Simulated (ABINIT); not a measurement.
## Beyond one shot: Ca2Sn (Fm-3m)

How far does self-consistency move the gap of Ca2Sn (Fm-3m)?

Program: ABINIT 10.8.3. Level of theory: PBEsol and many-body steps on it, plane waves. Results are calculated unless marked as measured.

## 1. Set-up

The structure is cubic, space group Fm-3m (No. 225). Conventional cell: a = 7.561 Å, b = 7.561 Å, c = 7.561 Å, α = 90.00°, β = 90.00°, γ = 90.00°. Nearest to Ca lie 4 Sn at 3.27 Å. Nearest to Sn lie 8 Ca at 3.27 Å. Farther neighbours are not listed.

The cell and positions are those that the Materials Project relaxed with its own functionals (PBE, PBE+U or r2SCAN), kept fixed.

## 2. Empty states on the mesh, 2×2×2 mesh, 96 bands

This step: ABINIT 10.8.3; DFT, PBEsol, plane waves, norm-conserving pseudopotentials.

The sums over transitions need many empty states on a uniform mesh; this step solves for them.

Input file run.abi:

```
acell 3*1.0 Angstrom
rprim 
  0.000000000000 3.780530860000 3.780530860000
  3.780530860000 0.000000000000 3.780530860000
  3.780530860000 3.780530860000 0.000000000000
ntypat 2
znucl 20 50
natom 3
typat 1 1 2
xred 
  0.750000000000 0.750000000000 0.750000000000
  0.250000000000 0.250000000000 0.250000000000
  0.000000000000 0.000000000000 0.000000000000
pp_dirpath "pseudos"
pseudos "Ca.upf, Sn.upf"
ecut 32
ngkpt 2 2 2
nshiftk 1
shiftk 0 0 0
kptopt 1
chksymbreak 0
iscf -2
irdden 1
istwfk *1
nband 96
nbdbuf 8
tolwfr 1e-09
nstep 60
prtvol 0
indata_prefix "in"
outdata_prefix "out"
tmpdata_prefix "tmp"
```

On the command line:

```
> OMP_NUM_THREADS=1 mpirun -n 4 abinit run.abi > log
```

Numbers of over 12 decimals in the logs are rounded to 6 here.

The log of the run:

```text
.Version 10.8.3 of ABINIT. v10.8.2 released Aug 2026.

 Symmetries : space group Fm -3 m (#225); Bravais cF (face-center cubic)
[... echo of the input left out ...]
== DATASET  1 ==================================================================
-   mpi_nproc: 4, omp_nthreads: 1 (-1 if OMP is not activated)
-    --> not optimal distribution: autoparal keyword recommended in input file <--

--- !DatasetInfo
iteration_state: {dtset: 1, }
dimensions: {natom: 3, nkpt: 3, mband: 96, nsppol: 1, nspinor: 1, nspden: 1, mpw: 6346, }
cutoff_energies: {ecut:  32.0, pawecutdg:  -1.0, }
[...]
1.31769    1.39923    1.46134    1.46134    1.46134    1.52883    1.52883    1.52883
   1.55681    1.55681    1.60652    1.60652    1.60652    1.62421    1.69912    1.70172
 prteigrs : prtvol=0 or 1, do not print more k-points.

== END DATASET(S) ==============================================================
================================================================================

 -outvars: echo values of variables after computation  --------
            nband          96
             nkpt           3
          spgroup         225
 [... the other variables as echoed above ...]

 Calculation completed.
```

Wall time 18 s (4 MPI ranks of Arm Neoverse V2, shared host); peak memory 0.33 GiB.

Numbers from this step:

```
gap                                                           : 0.6313 eV
k of the valence top                                          : 0.5, 0, 0
k of the conduction bottom                                    : 0.5, 0.5, 0
least direct gap                                              : 0.6953 eV
k points computed                                             : 3
lowest point of the top converged band, above the valence top : 36.25 eV
```

On this mesh the gap is 0.631 eV.

The density comes from a self-consistent run that is not shown.

## 3. Screening, 2×2×2 mesh, 88 bands, screening to 106.1 eV

The RPA dielectric matrix is built and inverted for each q.

This step: RPA screening on PBEsol, plane waves, norm-conserving pseudopotentials.

run.abi, as its differences from that of step 2:

```diff
@@ -21,10 +21,11 @@
 chksymbreak 0
-iscf -2
-irdden 1
 istwfk *1
-nband 96
-nbdbuf 8
-tolwfr 1e-09
-nstep 60
-prtvol 0
+occopt 1
+irdwfk 1
+optdriver 3
+nband 88
+ecuteps 3.9
+inclvkb 2
+awtr 1
+symchi 1
 indata_prefix "in"
```

The log of the run:

```text
.Version 10.8.3 of ABINIT. v10.8.2 released Aug 2026.

 Symmetries : space group Fm -3 m (#225); Bravais cF (face-center cubic)
[... echo of the input left out ...]
== DATASET  1 ==================================================================
-   mpi_nproc: 4, omp_nthreads: 1 (-1 if OMP is not activated)

--- !DatasetInfo
iteration_state: {dtset: 1, }
dimensions: {natom: 3, nkpt: 3, mband: 88, nsppol: 1, nspinor: 1, nspden: 1, mpw: 6346, }
cutoff_energies: {ecut:  32.0, pawecutdg:  -1.0, }
electrons: {nelect:   3.40000000E+01, charge:   0.00000000E+00, occopt:   1.00000000E+00, tsmear:   1.00000000E-02, }

 SCREENING: Calculation of the susceptibility and dielectric matrices

 Based on a program developped by R.W. Godby, V. Olevano, G. Onida, and L. Reining.
 Incorporated in ABINIT by V. Olevano, G.-M. Rignanese, and M. Torrent.
.Using double precision arithmetic ; gwpc =  8

[... cell and pseudopotentials left out ...]
--------------------------------------------------------------------------------

 ==== K-mesh for the wavefunctions ====
 Number of points in the irreducible wedge :     3
[... list of points left out ...]
 Together with 48 symmetry operations and time-reversal symmetry
 yields     8 points in the full Brillouin Zone.

 ==== Q-mesh for the screening function ====
 Number of points in the irreducible wedge :     3
[... list of points left out ...]
 Together with 48 symmetry operations and time-reversal symmetry
 yields     8 points in the full Brillouin Zone.

 setmesh: FFT mesh size selected  =    36x   36x   36
          total number of points  =        46656

 vcoul_init : cutoff-mode = AUXILIARY_FUNCTION
 q-points for optical limit:   1
     1)      0.000010    0.000020    0.000030

- screening: taking advantage of time-reversal symmetry
- Maximum band index for partially occupied states nbvw = 17
- Remaining bands to be divided among processors   nbcw = 71
- Number of bands treated by each node ~17

 Number of electrons calculated from density =   34.0000; Expected =   34.0000
 average of density, n =  0.046622
 r_s =    1.7236
 omega_plasma =   20.8282 [eV]

 calculating chi0 at frequencies [eV] :
  1    0.000000E+00    0.000000E+00
  2    0.000000E+00    2.082824E+01

--------------------------------------------------------------------------------
  q-point number  1        q = ( 0.000000, 0.000000, 0.000000) [r.l.u.]
--------------------------------------------------------------------------------
[... chi0 elements left out ...]
 For q-point:  0.000010 0.000020 0.000030
  dielectric constant =  46.8096
  dielectric constant without local fields =  60.3940

  Average fulfillment of the sum rule on Im[epsilon] for q-point    1 :     53.39  [%]
[... wings left out ...]
  q-point number  2        q = ( 0.500000, 0.000000, 0.000000) [r.l.u.]
--------------------------------------------------------------------------------
[... chi0 elements left out ...]
  Average fulfillment of the sum rule on Im[epsilon] for q-point    2 :     59.91  [%]

 [... 1 further q-points ...]
```

It took 6.9 s on 4 MPI ranks; peak memory 0.79 GiB; 27 s of CPU time.

Numbers from this step:

```
ε∞ with local fields, on this mesh, along the program's q direction : 46.81
the same without local fields                                       : 60.39
plasma frequency                                                    : 20.83 eV
plane waves in the screening matrix                                 : 283
```

Local fields lower ε∞ by 22 %. On a Γ-centred mesh this coarse the value itself is usually too large, while a short band sum pulls it down.

## 4. G0W0

The self-energy is evaluated for the states that the input lists, and the levels follow from it, in one-shot runs by the linearised quasiparticle equation.

This step: G0W0 on PBEsol, plane waves, norm-conserving pseudopotentials.

run.abi, as its differences from that of step 3:

```diff
@@ -24,8 +24,19 @@
 irdwfk 1
-optdriver 3
+optdriver 4
 nband 88
+gwcalctyp 0
+ecutsigx 32
+symsigma 1
+nkptgw 3
+kptgw 
+  0.5000000000 0.0000000000 0.0000000000
+  0.5000000000 0.5000000000 0.0000000000
+  0.0000000000 0.0000000000 0.0000000000
+bdgw 
+  16 19
+  16 19
+  15 20
 ecuteps 3.9
-inclvkb 2
-awtr 1
-symchi 1
+irdscr 1
+ppmodel 1
 indata_prefix "in"
```

The log of the run:

```text
.Version 10.8.3 of ABINIT. v10.8.2 released Aug 2026.

 Symmetries : space group Fm -3 m (#225); Bravais cF (face-center cubic)
[... echo of the input left out ...]
== DATASET  1 ==================================================================
-   mpi_nproc: 4, omp_nthreads: 1 (-1 if OMP is not activated)

--- !DatasetInfo
iteration_state: {dtset: 1, }
dimensions: {natom: 3, nkpt: 3, mband: 88, nsppol: 1, nspinor: 1, nspden: 1, mpw: 6346, }
cutoff_energies: {ecut:  32.0, pawecutdg:  -1.0, }
electrons: {nelect:   3.40000000E+01, charge:   0.00000000E+00, occopt:   1.00000000E+00, tsmear:   1.00000000E-02, }

 SIGMA: Calculation of the GW corrections

 Based on a program developped by R.W. Godby, V. Olevano, G. Onida, and L. Reining.
 Incorporated in ABINIT by V. Olevano, G.-M. Rignanese, and M. Torrent.
.Using double precision arithmetic ; gwpc =  8

[... cell and pseudopotentials left out ...]
--------------------------------------------------------------------------------

 ==== K-mesh for the wavefunctions ====
 Number of points in the irreducible wedge :     3
[... list of points left out ...]
 Together with 48 symmetry operations and time-reversal symmetry
 yields     8 points in the full Brillouin Zone.

 ==== Q-mesh for screening function ====
 Number of points in the irreducible wedge :     3
[... list of points left out ...]
 Together with 48 symmetry operations and time-reversal symmetry
 yields     8 points in the full Brillouin Zone.

 vcoul_init : cutoff-mode = AUXILIARY_FUNCTION
 q-points for optical limit:   1
     1)      0.000010    0.000020    0.000030
 setmesh: FFT mesh size selected  =    54x   54x   54
          total number of points  =       157464

 Number of electrons calculated from density =   34.0000; Expected =   34.0000
 average of density, n =  0.046622
 r_s =    1.7236
 omega_plasma =   20.8282 [eV]

 === KS Band Gaps ===
  >>>> For spin  1
   Minimum direct gap =   0.6951 [eV], located at k-point      :   0.5000  0.5000  0.0000
   Fundamental gap    =   0.6314 [eV], Top of valence bands at :   0.5000  0.0000  0.0000
                                       Bottom of conduction at :   0.5000  0.5000  0.0000
 SIGMA fundamental parameters:
 PLASMON POLE MODEL  1
 number of plane-waves for SigmaX                 6231
 number of plane-waves for SigmaC and W            283
 number of plane-waves for wavefunctions          6231
 number of bands                                    88
 number of independent spin polarizations            1
 number of spinorial components                      1
 number of k-points in IBZ                           3
 number of q-points in IBZ                           3
 number of symmetry operations                      48
 number of k-points in BZ                            8
 number of q-points in BZ                            8
 number of frequencies for dSigma/dE                 9
 frequency step for dSigma/dE [eV]                0.25
 number of omega for Sigma on real axis              0
 max omega for Sigma on real axis  [eV]           0.00
 zcut for avoiding poles [eV]                     0.10

 EPSILON^-1 parameters (SCR file):
 dimension of the eps^-1 matrix on file            283
 dimension of the eps^-1 matrix used               283
 number of plane-waves for wavefunctions          6231
 number of bands                                    88
 number of q-points in IBZ                           3
 number of frequencies                               2
 number of real frequencies                          1
 number of imag frequencies                          1

 matrix elements of self-energy operator (all in [eV])

 Perturbative Calculation

--- !SelfEnergy_ee
iteration_state: {dtset: 1, }
kpoint     : [   0.500,    0.000,    0.000, ]
spin       : 1
KS_gap     :    2.299
QP_gap     :    3.305
Delta_QP_KS:    1.005
data: !SigmaeeData |
     Band     E0 <VxcDFT>   SigX SigC(E0)      Z dSigC/dE  Sig(E)    E-E0       E
       16   3.441 -10.359 -11.638   1.171   0.772  -0.295 -10.442  -0.083   3.358
       17   3.441 -10.359 -11.638   1.171   0.772  -0.295 -10.442  -0.083   3.358
       18   5.741 -10.260  -4.940  -4.103   0.758  -0.320  -9.337   0.922   6.663
       19   5.741 -10.260  -4.940  -4.103   0.758  -0.320  -9.337   0.922   6.663

--- !SelfEnergy_ee
iteration_state: {dtset: 1, }
kpoint     : [   0.500,    0.500,    0.000, ]
spin       : 1
KS_gap     :    0.695
QP_gap     :    1.423
Delta_QP_KS:    0.728
data: !SigmaeeData |
     Band     E0 <VxcDFT>   SigX SigC(E0)      Z dSigC/dE  Sig(E)    E-E0       E
       16   3.378  -9.815 -11.513   1.313   0.774  -0.292 -10.113  -0.298   3.080
       17   3.378  -9.815 -11.513   1.313   0.774  -0.292 -10.113  -0.298   3.080
[...]
--- !SelfEnergy_ee
iteration_state: {dtset: 1, }
kpoint     : [   0.000,    0.000,    0.000, ]
spin       : 1
KS_gap     :    1.830
QP_gap     :    2.155
Delta_QP_KS:    0.325
data: !SigmaeeData |
     Band     E0 <VxcDFT>   SigX SigC(E0)      Z dSigC/dE  Sig(E)    E-E0       E
[...]
18   5.065  -8.503  -4.506  -3.566   0.783  -0.277  -8.165   0.338   5.403
       19   5.329 -11.390  -5.593  -4.193   0.759  -0.317 -10.172   1.218   6.547
       20   5.329 -11.390  -5.593  -4.193   0.759  -0.317 -10.172   1.218   6.547

 New Fermi energy :        1.444440E-01 Ha ,    3.930522E+00 eV

 === QP Band Gaps ===
  >>>> For spin  1
   Minimum direct gap =   1.4230 [eV], located at k-point      :   0.5000  0.5000  0.0000
   Fundamental gap    =   1.1444 [eV], Top of valence bands at :   0.5000  0.0000  0.0000
                                       Bottom of conduction at :   0.5000  0.5000  0.0000

== END DATASET(S) ==============================================================
================================================================================

 -outvars: echo values of variables after computation  --------
           etotal      0.0000000000E+00
            nband          88
             nkpt           3
          spgroup         225
 [... the other variables as echoed above ...]

 Calculation completed.
```

The job ended after 6.8 s (4 MPI ranks; peak memory 0.84 GiB).

Numbers from this step:

* G0W0 gap on the points computed: 1.145 eV
* starting gap on the mesh: 0.6313 eV
* k of the valence top: 0.5, 0, 0
* k of the conduction bottom: 0.5, 0.5, 0
* Z at the valence top: 0.772
* Z at the conduction bottom: 0.781
* least direct G0W0 gap on the computed points: 1.423 eV

The gap on the mesh goes from 0.63 eV to 1.15 eV, a correction of +0.51 eV.

## 5. evGW0, cycle 1

This step: evGW0 on PBEsol, plane waves, norm-conserving pseudopotentials.

run.abi, as its differences from that of step 4:

```diff
@@ -26,3 +26,3 @@
 nband 88
-gwcalctyp 0
+gwcalctyp 10
 ecutsigx 32
@@ -31,9 +31,9 @@
 kptgw 
+  0.0000000000 0.0000000000 0.0000000000
   0.5000000000 0.0000000000 0.0000000000
   0.5000000000 0.5000000000 0.0000000000
-  0.0000000000 0.0000000000 0.0000000000
 bdgw 
-  16 19
-  16 19
-  15 20
+  14 26
+  14 26
+  14 26
 ecuteps 3.9
```

The log of the run:

```text
.Version 10.8.3 of ABINIT. v10.8.2 released Aug 2026.

 Symmetries : space group Fm -3 m (#225); Bravais cF (face-center cubic)
[... echo of the input left out ...]
== DATASET  1 ==================================================================
-   mpi_nproc: 4, omp_nthreads: 1 (-1 if OMP is not activated)

--- !DatasetInfo
iteration_state: {dtset: 1, }
dimensions: {natom: 3, nkpt: 3, mband: 88, nsppol: 1, nspinor: 1, nspden: 1, mpw: 6346, }
cutoff_energies: {ecut:  32.0, pawecutdg:  -1.0, }
electrons: {nelect:   3.40000000E+01, charge:   0.00000000E+00, occopt:   1.00000000E+00, tsmear:   1.00000000E-02, }

 SIGMA: Calculation of the GW corrections

 Based on a program developped by R.W. Godby, V. Olevano, G. Onida, and L. Reining.
 Incorporated in ABINIT by V. Olevano, G.-M. Rignanese, and M. Torrent.
.Using double precision arithmetic ; gwpc =  8

[... cell and pseudopotentials left out ...]
--------------------------------------------------------------------------------

 ==== K-mesh for the wavefunctions ====
 Number of points in the irreducible wedge :     3
[... list of points left out ...]
 Together with 48 symmetry operations and time-reversal symmetry
 yields     8 points in the full Brillouin Zone.

 ==== Q-mesh for screening function ====
 Number of points in the irreducible wedge :     3
[... list of points left out ...]
 Together with 48 symmetry operations and time-reversal symmetry
 yields     8 points in the full Brillouin Zone.

 vcoul_init : cutoff-mode = AUXILIARY_FUNCTION
 q-points for optical limit:   1
     1)      0.000010    0.000020    0.000030
 setmesh: FFT mesh size selected  =    54x   54x   54
          total number of points  =       157464

 Number of electrons calculated from density =   34.0000; Expected =   34.0000
[...]
--- !SelfEnergy_ee
iteration_state: {dtset: 1, }
kpoint     : [   0.500,    0.000,    0.000, ]
spin       : 1
KS_gap     :    2.299
QP_gap     :    3.305
Delta_QP_KS:    1.005
data: !SigmaeeData |
     Band     E_DFT   <VxcDFT>   E(N-1)  <Hhartree>   SigX  SigC[E(N-1)]    Z     dSigC/dE  Sig[E(N)]  DeltaE  E(N)_pert E(N)_diago
[...]
--- !SelfEnergy_ee
iteration_state: {dtset: 1, }
kpoint     : [   0.500,    0.500,    0.000, ]
spin       : 1
KS_gap     :    0.695
QP_gap     :    1.423
Delta_QP_KS:    0.728
data: !SigmaeeData |
     Band     E_DFT   <VxcDFT>   E(N-1)  <Hhartree>   SigX  SigC[E(N-1)]    Z     dSigC/dE  Sig[E(N)]  DeltaE  E(N)_pert E(N)_diago
[...]
25     8.295   -15.671     8.295    23.966    -7.884    -5.145     0.714    -0.401   -13.785     1.886    10.181    10.938
       26     8.795   -15.675     8.795    24.470    -7.857    -5.156     0.771    -0.297   -13.622     2.054    10.848    11.457

 New Fermi energy :        1.462068E-01 Ha ,    3.978491E+00 eV

 === QP Band Gaps ===
  >>>> For spin  1
   Minimum direct gap =   1.6302 [eV], located at k-point      :   0.5000  0.5000  0.0000
   Fundamental gap    =   1.2893 [eV], Top of valence bands at :   0.5000  0.0000  0.0000
                                       Bottom of conduction at :   0.5000  0.5000  0.0000

 writing QP data on file : out_QPS

 Convergence of QP corrections
 >>>>> For spin  1 <<<<<
.  kptgw no:  1; Maximum DeltaE = (   0.000   0.000) for band index: 12
.  kptgw no:  2; Maximum DeltaE = (   1.357  -0.115) for band index: 13
.  kptgw no:  3; Maximum DeltaE = (   1.649  -0.000) for band index: 13

== END DATASET(S) ==============================================================
================================================================================

 -outvars: echo values of variables after computation  --------
           etotal      0.0000000000E+00
            nband          88
             nkpt           3
          spgroup         225
 [... the other variables as echoed above ...]

 Calculation completed.
```

Run time: 15 s. Hardware: 4 MPI ranks; peak memory 1.2 GiB.

Numbers from this step:

* quasiparticle gap on the points computed: 1.289 eV
* gap of the density functional on the mesh: 0.6313 eV
* k of the valence top: 0.5, 0, 0
* k of the conduction bottom: 0.5, 0.5, 0
* Z at the valence top: 0.772
* Z at the conduction bottom: 0.781
* least direct quasiparticle gap on the computed points: 1.630 eV

Against G0W0 in ABINIT (2×2×2 mesh, 88 bands, screening to 106.1 eV, Godby-Needs plasmon pole), the gap moves by +0.144 eV. This first cycle still uses the starting levels; it takes the full correction, at all points of the mesh, and its linearised value is 1.145 eV.

## 6. evGW0, cycle 2

The corrected levels of the last cycle go back in.

run.abi, as its differences from that of step 5:

```diff
@@ -41,2 +41,3 @@
 ppmodel 1
+irdqps 1
 indata_prefix "in"
```

The log of the run:

```text
.Version 10.8.3 of ABINIT. v10.8.2 released Aug 2026.

 Symmetries : space group Fm -3 m (#225); Bravais cF (face-center cubic)
[... echo of the input left out ...]
== DATASET  1 ==================================================================
-   mpi_nproc: 4, omp_nthreads: 1 (-1 if OMP is not activated)

--- !DatasetInfo
iteration_state: {dtset: 1, }
dimensions: {natom: 3, nkpt: 3, mband: 88, nsppol: 1, nspinor: 1, nspden: 1, mpw: 6346, }
cutoff_energies: {ecut:  32.0, pawecutdg:  -1.0, }
[...]
Convergence of QP corrections
 >>>>> For spin  1 <<<<<
.  kptgw no:  1; Maximum DeltaE = (   0.000   0.000) for band index:  1
.  kptgw no:  2; Maximum DeltaE = (  -0.092  -0.031) for band index: 13
.  kptgw no:  3; Maximum DeltaE = (  -0.273   0.008) for band index: 13

== END DATASET(S) ==============================================================
================================================================================

 -outvars: echo values of variables after computation  --------
           etotal      0.0000000000E+00
            nband          88
             nkpt           3
          spgroup         225
 [... the other variables as echoed above ...]

 Calculation completed.
```

Elapsed: 15 s, on 4 MPI ranks; peak memory 1.2 GiB; 60 s of CPU time.

Numbers from this step:

```yaml
quasiparticle_gap_on_the_points_computed: 1.228 eV
gap_of_the_density_functional_on_the_mesh: 0.6313 eV
k_of_the_valence_top: 0.5, 0, 0
k_of_the_conduction_bottom: 0.5, 0.5, 0
least_direct_quasiparticle_gap_on_the_computed_points: 1.54 eV
```

Against the cycle before, the gap moves by −0.061 eV.

(Continued in part 2 of 3.)

[Paths, hosts, dates, memory and timing lines, banners, echoed tables and standing remarks are left out of the program output.]

[Logs are printed without paths, hosts, clocks, repeated set-up lines and the standing remarks that a program may print on its own settings, such as how far it seeks lower states.]

[Runs of the session that timed out or met a known fault of the program may be left out.]

[Hosts, paths, dates, database ids (printed as entryN), source tags and the programs' standing remarks are cut or masked in the printed files.]

[G0W0 gaps are taken among the corrected bands and points alone; a level outside them can change the order at an edge.]

[Where the unnamed code stands beside ABINIT at settings called matched, ABINIT's density can come from a denser mesh and the files from another edition; pairs whose starting gaps differed by over 0.03 eV were left out, so agreement reads better than it is.]
